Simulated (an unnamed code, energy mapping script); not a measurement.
# EuO: exchange couplings from total energies, part 2 of 3

How strongly do the moments of EuO couple under PBEsol+U (6 eV)? The plan is to run several orders and fit a Heisenberg model.

PBEsol with U = 6 eV on Eu f, ortho-atomic projectors; plane waves, U on orthogonalised atomic orbitals unless named otherwise, collinear spin, no spin–orbit coupling.

So far. Step 4 (Run 3 (parallel; cell B, 4 atoms)): The run ends ferromagnetic. For each magnetic atom its energy differs from the parallel run of the first cell by 0.24 meV, an error that one common reference would have brought in. Step 5 (Run 4 (compensated +−; cell B, 4 atoms)): The run ends antiferromagnetic, 23.73 meV a magnetic atom above the parallel order of its cell.

### 6. Parallel start in cell C (6 atoms)

The parallel order again, as the reference for this cell.

Contents of input.yaml:

```yaml
crystal:
  lattice:
    - [0.0, 2.57195, 2.57195]
    - [0.0, 2.57195, -2.57195]
    - [-7.71585, -2.57195, 0.0]
  atoms:
    - { symbol: Eu, position: [0.0, 0.0, 0.0], spin: 7.0 }
    - { symbol: Eu, position: [0.333333333, 0.333333333, 0.666666667], spin: 7.0 }
    - { symbol: Eu, position: [0.666666667, 0.666666667, 0.333333333], spin: 7.0 }
    - { symbol: O, position: [0.833333333, 0.833333333, 0.666666667] }
    - { symbol: O, position: [0.166666667, 0.166666667, 0.333333333] }
    - { symbol: O, position: [0.5, 0.5, 0.0] }
magnetization:
  spin_polarized: true
kpoints:
  mp_grid: { grid: [8, 8, 8] }
hamiltonian:
  xc: pbesol
  hubbard:
    sites:
      - { species: Eu, l: f, u_eff: 6.0 }
      - { site: 0, l: f, u_eff: 6.0, starting_ns: [{ spin: up, occupation_matrix: eu1_major }, { spin: down, occupation_matrix: eu1_minor }] }
      - { site: 1, l: f, u_eff: 6.0, starting_ns: [{ spin: up, occupation_matrix: eu1_major }, { spin: down, occupation_matrix: eu1_minor }] }
      - { site: 2, l: f, u_eff: 6.0, starting_ns: [{ spin: up, occupation_matrix: eu1_major }, { spin: down, occupation_matrix: eu1_minor }] }
    projectors: ortho-atomic
    occupation_matrices:
      eu1_major:
        matrix:
          - [0.987, 0.0, 0.0, 0.0, 0.0, 0.0, 0.0]
          - [0.0, 0.991, 0.0, 0.0, 0.0, 0.003, 0.0]
          - [0.0, 0.0, 0.991, 0.0, 0.0, 0.0, -0.003]
          - [0.0, 0.0, 0.0, 0.993, 0.0, 0.0, 0.0]
          - [0.0, 0.0, 0.0, 0.0, 0.986, 0.0, 0.0]
          - [0.0, 0.003, 0.0, 0.0, 0.0, 0.989, 0.0]
          - [0.0, 0.0, -0.003, 0.0, 0.0, 0.0, 0.989]
      eu1_minor:
        matrix:
          - [0.005, 0.0, 0.0, 0.0, 0.0, 0.0, 0.0]
          - [0.0, 0.003, 0.0, 0.0, 0.0, -0.001, 0.0]
          - [0.0, 0.0, 0.003, 0.0, 0.0, 0.0, 0.001]
          - [0.0, 0.0, 0.0, 0.002, 0.0, 0.0, 0.0]
          - [0.0, 0.0, 0.0, 0.0, 0.001, 0.0, 0.0]
          - [0.0, -0.001, 0.0, 0.0, 0.0, 0.004, 0.0]
          - [0.0, 0.0, 0.001, 0.0, 0.0, 0.0, 0.004]
scf:
  occupations: { method: fermi_dirac, width: 0.05 }
output:
  eigenvalues: true
```

Command:

```
$ dft run input.yaml --threads 8 --pin off --max-ram 61440MiB --backend cuda --events-out ev --progress --plain --runs-dir out --max-vram 78GiB
```

Numbers of over 12 decimals in the logs are rounded to 6 here.

The program printed:

```text
[...]
Crystal: 6 atoms, lattice volume = 102.080 Å³
Basis set: ecut = 420 eV, 1973 PW (Γ)
Bands: 54, of which v1, the nominal top of the filled ones, is band 35 counted from 1 (34 counted from 0)
Symmetry: 24 space group operations
k-points: 95 of 512
[...]
Starting moments: Σ|m| = 21 μB on 3 of 6 sites
[...]
k-point 1 ↑: bands = [... 31 lower, 11.7418, 11.7418, 11.7491, 11.8423, 11.8757, 11.8757, 11.8771, 12.3878, ... 15 higher]
  k-point 2 ↑: bands = [... 31 lower, 11.7540, 11.7540, 11.7631, 11.8580, 11.8580, 11.8627, 11.9147, 12.3897, ... 15 higher]
  k-point 94 ↓: bands = [... 31 lower, 19.1203, 20.6512, 21.1388, 21.7566, 21.7566, 21.9693, 21.9693, 22.0554, ... 15 higher]
Occupation matrices written to <dir>
[key lines of the parts left out:]
SCF converged after 16 iterations
Magnetization: 21.0000 μB (45.0000 up, 24.0000 down)
Free energy (F): -27683.860614 eV
Fermi energy:    12.710249 eV
```

Elapsed: 3.2 s, on 1 × NVIDIA GB200 with 8 threads of Arm Neoverse V2, shared host; peak memory 1.3 GiB; 11 s of CPU time.

The run ends ferromagnetic. For each magnetic atom its energy differs from the parallel run of the first cell by 0.06 meV, an error that one common reference would have brought in.

### 7. Order 6: uncompensated ++−, cell C of 6 atoms

This order reverses 5.33 of the 12 neighbours at 3.64 Å, 1.33 of the 6 neighbours at 5.14 Å and 16 of the 24 neighbours at 6.30 Å, counted for an average magnetic atom.

Edit input.yaml of step 6 so:

```diff
@@ -8,3 +8,3 @@
     - { symbol: Eu, position: [0.333333333, 0.333333333, 0.666666667], spin: 7.0 }
-    - { symbol: Eu, position: [0.666666667, 0.666666667, 0.333333333], spin: 7.0 }
+    - { symbol: Eu, position: [0.666666667, 0.666666667, 0.333333333], spin: -7.0 }
     - { symbol: O, position: [0.833333333, 0.833333333, 0.666666667] }
@@ -23,3 +23,3 @@
       - { site: 1, l: f, u_eff: 6.0, starting_ns: [{ spin: up, occupation_matrix: eu1_major }, { spin: down, occupation_matrix: eu1_minor }] }
-      - { site: 2, l: f, u_eff: 6.0, starting_ns: [{ spin: up, occupation_matrix: eu1_major }, { spin: down, occupation_matrix: eu1_minor }] }
+      - { site: 2, l: f, u_eff: 6.0, starting_ns: [{ spin: up, occupation_matrix: eu1_minor }, { spin: down, occupation_matrix: eu1_major }] }
     projectors: ortho-atomic
```

The program printed:

```text
[...]
Crystal: 6 atoms, lattice volume = 102.080 Å³
Basis set: ecut = 420 eV, 1973 PW (Γ)
Bands: 54, of which v1, the nominal top of the filled ones, is band 35 counted from 1 (34 counted from 0)
Symmetry: 8 space group operations
k-points: 95 of 512
[...]
Starting moments: Σ|m| = 21 μB on 3 of 6 sites
[...]
k-point 1 ↑: bands = [... 31 lower, 11.9110, 11.9110, 12.3578, 12.4173, 12.4173, 12.5359, 12.5359, 13.2118, ... 15 higher]
  k-point 2 ↑: bands = [... 31 lower, 11.8927, 11.8927, 12.2588, 12.4199, 12.4199, 12.5197, 12.5197, 13.0716, ... 15 higher]
  k-point 94 ↓: bands = [... 31 lower, 13.2533, 14.4604, 15.0902, 17.6518, 17.9087, 18.0899, 18.5751, 19.0762, ... 15 higher]
Occupation matrices written to <dir>
[key lines of the parts left out:]
SCF converged after 15 iterations
Magnetization: 7.0002 μB (38.0001 up, 30.9999 down)
Free energy (F): -27683.808831 eV
Fermi energy:    12.786122 eV
```

It took 2.9 s on 1 × NVIDIA GB200 with 8 threads; peak memory 1.3 GiB.

The run ends ferrimagnetic, 17.06 meV a magnetic atom above the parallel order of its cell.

### 8. Parallel start in cell D (6 atoms)

A new cell needs its own zero of energy.

This run holds the same structure in another cell (b 3.637 → 5.144 Å, c 8.133 → 6.300 Å, α 102.9 → 114.1°, β 102.9 → 106.8°).

Edit input.yaml of step 7 so:

```diff
@@ -2,12 +2,12 @@
   lattice:
-    - [0.0, 2.57195, 2.57195]
-    - [0.0, 2.57195, -2.57195]
-    - [-7.71585, -2.57195, 0.0]
+    - [0.0, -2.57195, -2.57195]
+    - [-5.1439, 0.0, 0.0]
+    - [2.57195, 5.1439, -2.57195]
   atoms:
+    - { symbol: Eu, position: [0.666666667, 0.666666667, 0.333333333], spin: 7.0 }
+    - { symbol: Eu, position: [0.333333333, 0.333333333, 0.666666667], spin: 7.0 }
     - { symbol: Eu, position: [0.0, 0.0, 0.0], spin: 7.0 }
-    - { symbol: Eu, position: [0.333333333, 0.333333333, 0.666666667], spin: 7.0 }
-    - { symbol: Eu, position: [0.666666667, 0.666666667, 0.333333333], spin: -7.0 }
-    - { symbol: O, position: [0.833333333, 0.833333333, 0.666666667] }
-    - { symbol: O, position: [0.166666667, 0.166666667, 0.333333333] }
-    - { symbol: O, position: [0.5, 0.5, 0.0] }
+    - { symbol: O, position: [0.666666667, 0.166666667, 0.333333333] }
+    - { symbol: O, position: [0.333333333, 0.833333333, 0.666666667] }
+    - { symbol: O, position: [0.0, 0.5, 0.0] }
 magnetization:
@@ -23,3 +23,3 @@
       - { site: 1, l: f, u_eff: 6.0, starting_ns: [{ spin: up, occupation_matrix: eu1_major }, { spin: down, occupation_matrix: eu1_minor }] }
-      - { site: 2, l: f, u_eff: 6.0, starting_ns: [{ spin: up, occupation_matrix: eu1_minor }, { spin: down, occupation_matrix: eu1_major }] }
+      - { site: 2, l: f, u_eff: 6.0, starting_ns: [{ spin: up, occupation_matrix: eu1_major }, { spin: down, occupation_matrix: eu1_minor }] }
     projectors: ortho-atomic
```

The program printed:

```text
[...]
Crystal: 6 atoms, lattice volume = 102.080 Å³
Basis set: ecut = 420 eV, 2005 PW (Γ)
Bands: 54, of which v1, the nominal top of the filled ones, is band 35 counted from 1 (34 counted from 0)
Symmetry: 12 space group operations
k-points: 150 of 512
[...]
Starting moments: Σ|m| = 21 μB on 3 of 6 sites
[...]
k-point 1 ↑: bands = [... 31 lower, 11.7792, 11.7843, 11.8201, 11.8341, 11.8534, 11.8628, 11.8702, 11.8799, ... 15 higher]
  k-point 2 ↑: bands = [... 31 lower, 11.7631, 11.8118, 11.8371, 11.8425, 11.8580, 11.8722, 11.8737, 11.8884, ... 15 higher]
  k-point 149 ↓: bands = [... 31 lower, 19.7564, 19.7564, 20.2749, 20.2749, 21.7848, 21.7848, 21.7929, 21.7929, ... 15 higher]
Occupation matrices written to <dir>
[key lines of the parts left out:]
SCF converged after 16 iterations
Magnetization: 21.0000 μB (45.0000 up, 24.0000 down)
Free energy (F): -27683.860780 eV
Fermi energy:    12.719166 eV
```

Run time: 4.4 s. Hardware: 1 × NVIDIA GB200 with 8 threads; peak memory 1.5 GiB.

The run ends ferromagnetic. For each magnetic atom its energy differs from the parallel run of the first cell by -0.04 meV, an error that one common reference would have brought in.

### 9. Run 8 (uncompensated ++−; cell D, 6 atoms)

This order reverses 6.67 of the 12 neighbours at 3.64 Å, 2.67 of the 6 neighbours at 5.14 Å and 8 of the 24 neighbours at 6.30 Å, counted for an average magnetic atom.

Edit input.yaml of step 8 so:

```diff
@@ -8,3 +8,3 @@
     - { symbol: Eu, position: [0.333333333, 0.333333333, 0.666666667], spin: 7.0 }
-    - { symbol: Eu, position: [0.0, 0.0, 0.0], spin: 7.0 }
+    - { symbol: Eu, position: [0.0, 0.0, 0.0], spin: -7.0 }
     - { symbol: O, position: [0.666666667, 0.166666667, 0.333333333] }
@@ -23,3 +23,3 @@
       - { site: 1, l: f, u_eff: 6.0, starting_ns: [{ spin: up, occupation_matrix: eu1_major }, { spin: down, occupation_matrix: eu1_minor }] }
-      - { site: 2, l: f, u_eff: 6.0, starting_ns: [{ spin: up, occupation_matrix: eu1_major }, { spin: down, occupation_matrix: eu1_minor }] }
+      - { site: 2, l: f, u_eff: 6.0, starting_ns: [{ spin: up, occupation_matrix: eu1_minor }, { spin: down, occupation_matrix: eu1_major }] }
     projectors: ortho-atomic
```

The program printed:

```text
[...]
Crystal: 6 atoms, lattice volume = 102.080 Å³
Basis set: ecut = 420 eV, 2005 PW (Γ)
Bands: 54, of which v1, the nominal top of the filled ones, is band 35 counted from 1 (34 counted from 0)
Symmetry: 4 space group operations
k-points: 150 of 512
[...]
Starting moments: Σ|m| = 21 μB on 3 of 6 sites
[...]
k-point 1 ↑: bands = [... 31 lower, 11.8674, 11.9255, 11.9297, 12.0395, 12.3359, 12.3879, 12.4034, 14.1034, ... 15 higher]
  k-point 2 ↑: bands = [... 31 lower, 11.9213, 11.9304, 11.9325, 12.0903, 12.2290, 12.3208, 12.3417, 13.8666, ... 15 higher]
  k-point 149 ↓: bands = [... 31 lower, 16.0263, 16.1331, 16.7291, 16.7291, 17.4914, 17.8399, 18.8781, 19.1528, ... 15 higher]
Occupation matrices written to <dir>
[key lines of the parts left out:]
SCF converged after 15 iterations
Magnetization: 7.0000 μB (38.0000 up, 31.0000 down)
Free energy (F): -27683.794078 eV
Fermi energy:    12.754217 eV
```

The job ended after 3.6 s (1 × NVIDIA GB200 with 8 threads; peak memory 1.5 GiB).

The run ends ferrimagnetic, 22.06 meV a magnetic atom above the parallel order of its cell.

### 10. Order 9: parallel, cell E of 6 atoms

The parallel order again, as the reference for this cell.

This run holds the same structure in another cell (b 5.144 → 3.637 Å, c 6.300 → 8.909 Å, α 114.1 → 90.0°, β 106.8 → 90.0°, γ 90.0 → 120.0°).

Contents of input.yaml:

```yaml
crystal:
  lattice:
    - [0.0, 2.57195, 2.57195]
    - [-2.57195, 0.0, -2.57195]
    - [-5.1439, -5.1439, 5.1439]
  atoms:
    - { symbol: Eu, position: [0.0, 0.0, 0.0], spin: 7.0 }
    - { symbol: Eu, position: [0.333333333, 0.666666667, 0.666666667], spin: 7.0 }
    - { symbol: Eu, position: [0.666666667, 0.333333333, 0.333333333], spin: 7.0 }
    - { symbol: O, position: [0.666666667, 0.333333333, 0.833333333] }
    - { symbol: O, position: [0.0, 0.0, 0.5] }
    - { symbol: O, position: [0.333333333, 0.666666667, 0.166666667] }
magnetization:
  spin_polarized: true
kpoints:
  mp_grid: { grid: [9, 9, 3] }
hamiltonian:
  xc: pbesol
  hubbard:
    sites:
      - { species: Eu, l: f, u_eff: 6.0 }
      - { site: 0, l: f, u_eff: 6.0, starting_ns: [{ spin: up, occupation_matrix: eu1_major }, { spin: down, occupation_matrix: eu1_minor }] }
      - { site: 1, l: f, u_eff: 6.0, starting_ns: [{ spin: up, occupation_matrix: eu1_major }, { spin: down, occupation_matrix: eu1_minor }] }
      - { site: 2, l: f, u_eff: 6.0, starting_ns: [{ spin: up, occupation_matrix: eu1_major }, { spin: down, occupation_matrix: eu1_minor }] }
    projectors: ortho-atomic
    occupation_matrices:
      eu1_major:
        matrix:
          - [0.987, 0.0, 0.0, 0.0, 0.0, 0.0, 0.0]
          - [0.0, 0.991, 0.0, 0.0, 0.0, 0.003, 0.0]
          - [0.0, 0.0, 0.991, 0.0, 0.0, 0.0, -0.003]
          - [0.0, 0.0, 0.0, 0.993, 0.0, 0.0, 0.0]
          - [0.0, 0.0, 0.0, 0.0, 0.986, 0.0, 0.0]
          - [0.0, 0.003, 0.0, 0.0, 0.0, 0.989, 0.0]
          - [0.0, 0.0, -0.003, 0.0, 0.0, 0.0, 0.989]
      eu1_minor:
        matrix:
          - [0.005, 0.0, 0.0, 0.0, 0.0, 0.0, 0.0]
          - [0.0, 0.003, 0.0, 0.0, 0.0, -0.001, 0.0]
          - [0.0, 0.0, 0.003, 0.0, 0.0, 0.0, 0.001]
          - [0.0, 0.0, 0.0, 0.002, 0.0, 0.0, 0.0]
          - [0.0, 0.0, 0.0, 0.0, 0.001, 0.0, 0.0]
          - [0.0, -0.001, 0.0, 0.0, 0.0, 0.004, 0.0]
          - [0.0, 0.0, 0.001, 0.0, 0.0, 0.0, 0.004]
scf:
  occupations: { method: fermi_dirac, width: 0.05 }
output:
  eigenvalues: true
```

The program printed:

```text
[...]
Crystal: 6 atoms, lattice volume = 102.080 Å³
Basis set: ecut = 420 eV, 1961 PW (Γ)
Bands: 54, of which v1, the nominal top of the filled ones, is band 35 counted from 1 (34 counted from 0)
Symmetry: 12 space group operations
k-points: 70 of 243
[...]
Starting moments: Σ|m| = 21 μB on 3 of 6 sites
[...]
k-point 1 ↑: bands = [... 31 lower, 11.8405, 11.8405, 11.8647, 11.8647, 11.8813, 11.8843, 11.8871, 11.8926, ... 15 higher]
  k-point 2 ↑: bands = [... 31 lower, 11.8424, 11.8501, 11.8556, 11.8670, 11.8806, 11.8885, 11.9279, 11.9404, ... 15 higher]
  k-point 69 ↓: bands = [... 31 lower, 19.4884, 19.6840, 20.3354, 20.5765, 20.8645, 21.5059, 21.6966, 21.7341, ... 15 higher]
Occupation matrices written to <dir>
[key lines of the parts left out:]
SCF converged after 16 iterations
Magnetization: 21.0000 μB (45.0000 up, 24.0000 down)
Free energy (F): -27683.860868 eV
Fermi energy:    12.738136 eV
```

The job ended after 2.2 s (1 × NVIDIA GB200 with 8 threads; peak memory 1.2 GiB; 6.8 s of CPU time).

The run ends ferromagnetic. For each magnetic atom its energy differs from the parallel run of the first cell by -0.08 meV, an error that one common reference would have brought in.

### 11. Run 10 (uncompensated ++−; cell E, 6 atoms)

This order reverses 4 of the 12 neighbours at 3.64 Å, 4 of the 6 neighbours at 5.14 Å and 12 of the 24 neighbours at 6.30 Å, counted for an average magnetic atom.

Edit input.yaml of step 10 so:

```diff
@@ -8,3 +8,3 @@
     - { symbol: Eu, position: [0.333333333, 0.666666667, 0.666666667], spin: 7.0 }
-    - { symbol: Eu, position: [0.666666667, 0.333333333, 0.333333333], spin: 7.0 }
+    - { symbol: Eu, position: [0.666666667, 0.333333333, 0.333333333], spin: -7.0 }
     - { symbol: O, position: [0.666666667, 0.333333333, 0.833333333] }
@@ -23,3 +23,3 @@
       - { site: 1, l: f, u_eff: 6.0, starting_ns: [{ spin: up, occupation_matrix: eu1_major }, { spin: down, occupation_matrix: eu1_minor }] }
-      - { site: 2, l: f, u_eff: 6.0, starting_ns: [{ spin: up, occupation_matrix: eu1_major }, { spin: down, occupation_matrix: eu1_minor }] }
+      - { site: 2, l: f, u_eff: 6.0, starting_ns: [{ spin: up, occupation_matrix: eu1_minor }, { spin: down, occupation_matrix: eu1_major }] }
     projectors: ortho-atomic
```

The program printed:

```text
[...]
Crystal: 6 atoms, lattice volume = 102.080 Å³
Basis set: ecut = 420 eV, 1961 PW (Γ)
Bands: 54, of which v1, the nominal top of the filled ones, is band 35 counted from 1 (34 counted from 0)
Symmetry: 4 space group operations
k-points: 70 of 243
[...]
Starting moments: Σ|m| = 21 μB on 3 of 6 sites
[...]
k-point 1 ↑: bands = [... 31 lower, 11.9271, 11.9850, 12.0422, 12.0422, 12.3229, 12.3978, 12.3978, 14.4733, ... 15 higher]
  k-point 2 ↑: bands = [... 31 lower, 11.9171, 11.9800, 11.9840, 12.0182, 12.2926, 12.3408, 12.3908, 14.3989, ... 15 higher]
  k-point 69 ↓: bands = [... 31 lower, 13.5657, 15.1513, 16.6159, 17.7973, 18.0223, 18.5084, 18.8929, 19.1840, ... 15 higher]
Occupation matrices written to <dir>
[key lines of the parts left out:]
SCF converged after 15 iterations
Magnetization: 7.0000 μB (38.0000 up, 31.0000 down)
Free energy (F): -27683.813747 eV
Fermi energy:    12.777366 eV
```

Run time: 1.9 s. Hardware: 1 × NVIDIA GB200 with 8 threads; peak memory 1.2 GiB; 6.2 s of CPU time.

The run ends ferrimagnetic, 15.54 meV a magnetic atom above the parallel order of its cell.

### 12. Order 11: parallel, cell F of 8 atoms

The parallel order again, as the reference for this cell.

Edit input.yaml of step 11 so:

```diff
@@ -3,11 +3,13 @@
     - [0.0, 2.57195, 2.57195]
-    - [-2.57195, 0.0, -2.57195]
-    - [-5.1439, -5.1439, 5.1439]
+    - [0.0, 2.57195, -2.57195]
+    - [-10.2878, 0.0, 0.0]
   atoms:
     - { symbol: Eu, position: [0.0, 0.0, 0.0], spin: 7.0 }
-    - { symbol: Eu, position: [0.333333333, 0.666666667, 0.666666667], spin: 7.0 }
-    - { symbol: Eu, position: [0.666666667, 0.333333333, 0.333333333], spin: -7.0 }
-    - { symbol: O, position: [0.666666667, 0.333333333, 0.833333333] }
-    - { symbol: O, position: [0.0, 0.0, 0.5] }
-    - { symbol: O, position: [0.333333333, 0.666666667, 0.166666667] }
+    - { symbol: Eu, position: [0.0, 0.0, 0.5], spin: 7.0 }
+    - { symbol: Eu, position: [0.5, 0.5, 0.25], spin: 7.0 }
+    - { symbol: Eu, position: [0.5, 0.5, 0.75], spin: 7.0 }
+    - { symbol: O, position: [0.0, 0.0, 0.75] }
+    - { symbol: O, position: [0.0, 0.0, 0.25] }
+    - { symbol: O, position: [0.5, 0.5, 0.0] }
+    - { symbol: O, position: [0.5, 0.5, 0.5] }
 magnetization:
@@ -15,3 +17,3 @@
 kpoints:
-  mp_grid: { grid: [9, 9, 3] }
+  mp_grid: { grid: [8, 8, 3] }
 hamiltonian:
@@ -23,3 +25,4 @@
       - { site: 1, l: f, u_eff: 6.0, starting_ns: [{ spin: up, occupation_matrix: eu1_major }, { spin: down, occupation_matrix: eu1_minor }] }
-      - { site: 2, l: f, u_eff: 6.0, starting_ns: [{ spin: up, occupation_matrix: eu1_minor }, { spin: down, occupation_matrix: eu1_major }] }
+      - { site: 2, l: f, u_eff: 6.0, starting_ns: [{ spin: up, occupation_matrix: eu1_major }, { spin: down, occupation_matrix: eu1_minor }] }
+      - { site: 3, l: f, u_eff: 6.0, starting_ns: [{ spin: up, occupation_matrix: eu1_major }, { spin: down, occupation_matrix: eu1_minor }] }
     projectors: ortho-atomic
```

The program printed:

```text
[...]
Crystal: 8 atoms, lattice volume = 136.106 Å³
Basis set: ecut = 420 eV, 2595 PW (Γ)
Bands: 72, of which v1, the nominal top of the filled ones, is band 46 counted from 1 (45 counted from 0)
Symmetry: 32 space group operations
k-points: 42 of 192
[...]
Starting moments: Σ|m| = 28 μB on 4 of 8 sites
[...]
--- Band table (eV; the first three rows and the last of 84) ---
  k-point 0 ↑: bands = [... 42 lower, 11.7527, 11.7527, 11.7527, 11.8397, 11.8810, 11.8810, 11.8816, 11.9153, ... 12 higher]
  k-point 1 ↑: bands = [... 42 lower, 11.7626, 11.7873, 11.8010, 11.8010, 11.8119, 11.8569, 11.8569, 11.8621, ... 12 higher]
  k-point 2 ↑: bands = [... 42 lower, 11.7565, 11.8032, 11.8032, 11.8386, 11.8402, 11.8547, 11.8762, 11.9033, ... 12 higher]
  k-point 41 ↓: bands = [... 42 lower, 19.6997, 19.6997, 21.3455, 21.3455, 21.7563, 21.7563, 21.9477, 21.9477, ... 11 higher]
Occupation matrices written to <dir>
[key lines of the parts left out:]
SCF converged after 16 iterations
```

Elapsed: 4.2 s, on 1 × NVIDIA GB200 with 8 threads; peak memory 1.2 GiB; 19 s of CPU time.

The run ends ferromagnetic. For each magnetic atom its energy differs from the parallel run of the first cell by 0.24 meV, an error that one common reference would have brought in.

(Continued in part 3 of 3.)

[Logs and program files are shortened in this print: banners, set-up blocks, solver, clock and traceback lines can be left out without a mark of their own.]

[Logs are printed without paths, hosts, clocks, repeated set-up lines and the standing remarks that a program may print on its own settings, such as how far it seeks lower states.]

[Hosts, paths, dates, database ids (printed as entryN), source tags and the programs' standing remarks are cut or masked in the printed files.]

[Where a cell is said to come from a database of computed structures, the database is the Materials Project.]
